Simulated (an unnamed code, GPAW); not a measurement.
# SrGe2N2 (model structure): what the settings do to the optical spectrum, part 2 of 2

Settings are changed, step by step, from a base run on SrGe2N2 (model structure). The structure is a model built here, which may or may not match a known phase. The cell is first relaxed with the unnamed code.

GPAW 26.7.0; DFT, revPBE, plane-wave PAW (GPAW data sets), scalar-relativistic, RPA, optical limit.

So far. Step 7 (Scissors of 2 eV): The static polarisability goes from 5.42 to 3.89 Å. Step 8 (Fewer bands): The static polarisability goes from 5.42 to 5.28 Å.

## Step 9: Coarser mesh, 8×8×1

A change of the response mesh tests the sum over the zone.

This step: DFT, revPBE, plane-wave PAW (GPAW data sets), scalar-relativistic, bands at fixed density (GPAW 26.7.0).

nscf.py reads:

```python
from ase.dft.bandgap import bandgap
from gpaw import GPAW, FermiDirac

calc = GPAW('gs.gpw').fixed_density(kpts={'size': (8, 8, 1), 'gamma': True}, nbands=64, convergence={'bands': 58},
                                    occupations=FermiDirac(0.001), txt='nscf.txt')
print('gap (eV)', bandgap(calc, output=None)[0])
print('direct gap (eV)', bandgap(calc, direct=True, output=None)[0])
print('top band over the Fermi level (eV)', min(calc.get_eigenvalues(kpt=k)[57] for k in range(len(calc.get_ibz_k_points()))) - calc.get_fermi_level())
calc.write('full.gpw', mode='all')
```

Run with:

```sh
$ OMP_NUM_THREADS=1 python nscf.py
```

Numbers of over 12 decimals in the logs are rounded to 6 here.

Output:

```text
Diagonalizing LCAO Hamiltonian
Converting LCAO to pw mode
convergence criteria:
- Maximum integral of absolute [eigenst]ate change: 4e-08 eV^2 / valence electron
maximum number of iterations: 150

SCF iterations
|iter     |      energy | eigst |  dens |
|iter:   1||             | +3.47 |       |
|iter:   2||             | +2.17 |       |
|iter:   3||             | +1.07 |       |
[...]
|iter:  22||             | -7.05 |       |
|iter:  23||             | -7.38 |       |
|iter:  24||             | -7.65c|       |
SCF steps: 24
  __  _  _
 | _ |_)|_||  |
 |__||  | ||/\| - 26.7.0

Versions:
  Python: 3.12.14
  ASE:    3.29.0
  Numpy:  2.5.5
  Scipy:  1.18.1
  Libxc:  7.0.0

Input parameters:
  mode=PW(ecut=400.0),
  convergence={'bands': 58},
  gpts=array([ 16,  16, 105]),
  kpts=MonkhorstPack(size=(8, 8, 1), gamma=True),
  maxiter=150,
  nbands=64,
  occupations=Occupations(name='fermi-dirac', width=0.001, fixmagmom=False),
  parallel={},
  xc=XC(name='revPBE')

--- standard output ---
gap (eV) 1.570079
direct gap (eV) 1.695220
top band over the Fermi level (eV) 19.111071
```

## Step 10: Dielectric function on the coarser mesh, 8×8×1

The spectrum is a sum over the zone, so the mesh is the first thing to converge.

This step: DFT, revPBE, plane-wave PAW (GPAW data sets), scalar-relativistic, RPA, optical limit (GPAW 26.7.0).

df.py reads:

```python
from gpaw.response.df import DielectricFunction

df = DielectricFunction('full.gpw', frequencies={'type': 'nonlinear', 'domega0': 0.03, 'omega2': 8},
                        ecut=50,
                        eta=0.2,
                        nbands=58,
                        truncation='2D',
                        txt='df.txt')
for direction in ['x']:
    df.get_polarizability(xc='RPA', direction=direction, filename=f'df_{direction}.csv')
```

Run with:

```sh
$ OMP_NUM_THREADS=1 python df.py
```

Output:

```text
Using integrator: PointIntegrator
NonLinearFrequencyDescriptor(from 0.000 to 57.067 eV, 482 points)
Nonperiodic BCs:  [False False  True]
Using integrator: PointIntegrator
NonLinearFrequencyDescriptor(from 0.000 to 57.067 eV, 482 points)
Nonperiodic BCs:  [False False  True]

Calculating chi0 body with:
    Ground state adapter containing:
    Number of spins: 1
    Number of kpoints: 64
    Number of irreducible kpoints: 34
    Number of completely occupied states: 14
    Number of partially occupied states: 14

    Linear response parametrization:
    q_c: [0.0, 0.0, 0.0]
[...]
Calculating chi0 optical extensions with:
    Ground state adapter containing:
    Number of spins: 1
    Number of kpoints: 64
    Number of irreducible kpoints: 34
    Number of completely occupied states: 14
    Number of partially occupied states: 14

    Linear response parametrization:
    Number of frequency points: 482
    Planewave cutoff: 50.0
    Number of bands: 58
    Number of planewaves: 151
    Broadening (eta): 0.2
Integrating chi0 head and wings.

Symmetries of q_c:
    Direct symmetries (Uq -> q): 1
    Indirect symmetries (TUq -> q): 1
In total 2 allowed symmetries.

34 groups of equivalent kpoints. 46.875% reduction.

Integral kind: spectral function wings
```

Read-outs, printed or worked out from the files:

* static polarisability along x: 5.481 Å

The sum runs over mesh points 0.27 Å⁻¹ apart with no interpolation, so peaks are partly noise of the mesh and static values carry its error.

The absorbance of the free sheet has structure finer than the step of the table below, so its rows give means over 0.5 eV, whole bins alone (the curve runs from 0 to 19.1 eV). Peaks (eV: height): base run 3.89: 19.5, 4.89: 21.1, 6.60: 19.5; dielectric function on the coarser mesh, 8×8×1 3.81: 22.6, 5.47: 21.2, 6.60: 19.5.

The runs together. The absorbance of the free sheet by photon energy; means over each step:

```tsv
photon energy (eV)	base run (%)	dielectric function on the coarser mesh, 8×8×1 (%)
0.5	0.0204	0.0210
1.0	0.0869	0.0900
1.5	0.250	0.267
2.0	0.731	0.754
2.5	2.45	2.76
3.0	7.80	7.11
3.5	14.3	15.9
4.0	18.4	19.2
4.5	18.3	16.1
5.0	20.0	18.9
5.5	18.8	20.5
6.0	17.9	17.8
6.5	18.3	18.5
7.0	16.8	16.7
7.5	14.1	14.2
8.0	11.6	11.3
8.5	10.1	10.2
9.0	9.14	9.49
9.5	9.72	9.40
10.0	8.43	8.41
10.5	6.89	7.18
11.0	5.39	5.07
11.5	5.13	5.04
12.0	5.26	5.61
12.5	4.99	5.07
13.0	4.76	4.61
13.5	5.03	4.80
14.0	4.96	5.09
14.5	4.58	4.78
15.0	5.28	5.15
15.5	5.87	5.75
16.0	5.50	5.73
16.5	5.01	4.88
17.0	4.51	4.48
17.5	4.20	4.53
18.0	4.24	4.16
18.5	4.49	4.12
```

The static polarisability goes from 5.42 to 5.48 Å.

## Step 11: Result

Missteps, static runs and runs along another axis are left out of this table.

The series side by side:

```tsv
no.	run	static polarisability along x (Å)
1	dielectric function, RPA	5.422
2	scissors of 2 eV	3.885
3	fewer bands	5.278
4	dielectric function on the coarser mesh, 8×8×1	5.481
```

## Step 12: What came out

```json
{
 "static polarisability along x": "5.42 Å"
}
```

What this shows: The static polarisability moves most in “scissors of 2 eV” (-28 %), “fewer bands” (-3 %) and “dielectric function on the coarser mesh, 8×8×1” (+1 %). On the mesh the gap is 1.57 eV and the least direct gap 1.70 eV, so on this mesh the band edges lie at different points. Across the runs of step 11 the static polarisability along x runs from 3.89 Å (scissors of 2 eV) to 5.48 Å (dielectric function on the coarser mesh, 8×8×1). Excitons and phonon-assisted transitions are missing; revPBE gaps are as a rule too small, which pulls the onset down and the polarisability up. The curves end at 19 eV, about where the summed bands run out. GPAW gives the polarisability directly, with the Coulomb interaction cut off across the sheet. The mesh misses the corner K of the hexagonal zone, so gaps read from it can be too wide where band edges lie there. In the base run the sum runs over mesh points 0.16 Å⁻¹ apart with no interpolation, so peaks are partly noise of the mesh and static values carry its error.

[Machine, clock and banner lines and Python warnings are left out of the logs.]

[Logs are printed without paths, hosts, clocks, repeated set-up lines and the standing remarks that a program may print on its own settings, such as how far it seeks lower states.]

[Hosts, paths, dates, database ids (printed as entryN), source tags and the programs' standing remarks are cut or masked in the printed files.]
